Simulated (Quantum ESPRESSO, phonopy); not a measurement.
# BeS: optical frequency at Gamma without the LO-TO term against V/V0, fitted and tested on a withheld row

The database entry behind the starting cell differs from later determinations by our own check (0.1 to 0.3 % short, probably kX units), so it need not match the best structure at ambient conditions.

System: BeS, 1 Be and 1 S in the cell, space group F-43m. Cell as run: a = 3.449, b = 3.449, c = 3.449 Å, angles 60.0, 60.0, 60.0°, 2 atoms. From the study “BeS (F-43m): phonons against volume”.

Method: DFT PBE, scalar-relativistic, plane waves, GBRV ultrasoft pseudopotentials (Quantum ESPRESSO 7.5). Settings shared by all rows: cutoff 45 Ry. The q-mesh is coarse, and the expansion can converge slowly with it.

Results; the value marked ? is withheld:

```
 V/V0  optical frequency at Gamma without the LO-TO term (cm⁻¹)
 0.97                                                    584.11
0.985                                                    571.23
    1                                                         ?
1.015                                                    546.48
 1.03                                                    534.54
 1.05                                                    519.08
```

**Question.** Fit the rows given and predict the optical frequency at Gamma without the LO-TO term at V/V0 = 1.

**Law.** A mode with a constant Grüneisen parameter γ obeys ln ω = const − γ ln V, a straight line in u = ln(V/1.015). In symbols, ln ω = c0 + c1 u, with optical frequency at Gamma without the LO-TO term in cm⁻¹.

**Fit.** Least squares on 5 rows: the means are -0.0053556 for u and 6.31098 for ln ω; the sums about the means are Sxx = 0.0041777 and Sxy = -0.00621574. So c1 = Sxy/Sxx = -1.4878 and c0 = 6.31098 − c1 × (-0.0053556) = 6.30301.

```
 V/V0          u    ln ω  computed      fit  computed − fit
 0.97  -0.045348  6.3701    584.11  584.338          -0.228
0.985  -0.030002  6.3478    571.23  571.147           0.083
1.015          0  6.3035    546.48  546.214           0.266
 1.03    0.01467  6.2814    534.54  534.421           0.119
 1.05   0.033902  6.2521    519.08  519.346          -0.266
```

The slope gives γ = −c1 = 1.49: the frequency falls as the cell expands.

**Prediction.** At V/V0 = 1, u = -0.014889, the fit gives ln ω = 6.3252, so the law predicts 558.448 cm⁻¹. The computed value is 558.68 cm⁻¹, 0.232 above the prediction (under 0.1 % of it). The row lies between fitted rows, so this is an interpolation.

Wall times in the study that this comes from, which may hold more runs than are used here (PBE, BeS, cutoff 45 Ry), on shared hosts:

| program | run | atoms | k-mesh | supercell | hardware | runs | wall time |
| --- | --- | --- | --- | --- | --- | --- | --- |
| Quantum ESPRESSO's pw.x | SCF | 2 | 6×6×6 | – | 4 MPI ranks of Arm Neoverse V1 | 1 | 1.9 s |
| Quantum ESPRESSO's pw.x | cell relaxation | 2 | 8×8×8 | – | 4 MPI ranks of Arm Neoverse V1 | 1 | 9.6 s |
| Quantum ESPRESSO's pw.x | SCF | 2 | 8×8×8 | – | 4 MPI ranks of Arm Neoverse V1 | 6 | 3 to 3.2 s each |
| Quantum ESPRESSO's ph.x | phonons by linear response | 2 | 8×8×8 | – | 4 MPI ranks of Arm Neoverse V1 | 6 | 35 to 37 s each |
| Quantum ESPRESSO's pw.x | SCF | 16 in the unit cell | 3×3×3 | 2×2×2 | 2 MPI ranks of Arm Neoverse V1 | 7 | 85 s to 1.8 min each |

Each time is that of one step. Some steps read the files of earlier runs, which need not all be listed here.

[Logs are printed without paths, hosts, clocks, repeated set-up lines and the standing remarks that a program may print on its own settings, such as how far it seeks lower states.]

[Hosts, paths, dates, database ids (printed as entryN), source tags and the programs' standing remarks are cut or masked in the printed files.]

[A step with changed settings may run another functional than the one named; its input shows which.]
